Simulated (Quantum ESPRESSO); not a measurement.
Computed results, one entry a study.

## Dielectric function and optical constants of SrO

The structure is cubic, space group Fm-3m (No. 225). The conventional cell has a = 5.133 Å, b = 5.133 Å, c = 5.133 Å, α = 90.00°, β = 90.00°, γ = 90.00°. Sr has 6 O at 2.57 Å nearest. Nearest to O lie 6 Sr at 2.57 Å. Farther neighbours and most contacts between anions are not listed.

```
Sr O
1.0
     0.00000    2.56630    2.56630
     2.56630    0.00000    2.56630
     2.56630    2.56630    0.00000
Sr O
1 1
Direct
  0.50000 0.50000 0.50000
  0.00000 0.00000 0.00000
```

```yaml
method: DFT, PBE, plane waves with norm-conserving potentials (PseudoDojo), scalar-relativistic, independent-particle optical response without local fields and without the non-local commutator (and 2 further levels or steps)
program: Quantum ESPRESSO 7.5
settings_of_one_run: response mesh 12×12×12, line width 0.3 eV, cutoff 90 Ry
cost: 4 runs, 9.3 min in all on 4 MPI ranks of Arm Neoverse V1, shared host (the runs of this entry)
notes: The database entry behind the starting cell differs from later determinations by our own check (about 0.5 % short). Excitons and phonon-assisted transitions are missing, and so are local fields; PBE gaps are as a rule too small, which pulls the onset down and ε∞ up. epsilon.x leaves out the commutator of the non-local potential, so its intensities are off, as a rule too high.
electronic_dielectric_constant_eps_infinity_mean_over_x_y_and_z_by_symmetry_where_fewer_were_run_independent_particles: 4.45
main_peak_of_im_epsilon_first_axis: 9.36 eV
centre_of_weight_of_the_strongest_loss_peak_in_the_window_first_axis: 12.4 eV
```

At this level (PBE, independent particles) SrO has ε∞ = 4.45 and n = 2.12 at 1550 nm, and Im ε peaks at 9.4 eV. Distinct maxima of Im ε, read by a parabola through the highest points, lie at 6.01 eV (3.7), 7.63 eV (5.2), 8.00 eV (5.1) and 9.36 eV (6.9).

[Machine, clock, banner and «Message from routine» lines are left out of the logs.]

[Logs are printed without paths, hosts, clocks, repeated set-up lines and the standing remarks that a program may print on its own settings, such as how far it seeks lower states.]

[Hosts, paths, dates, database ids (printed as entryN), source tags and the programs' standing remarks are cut or masked in the printed files.]
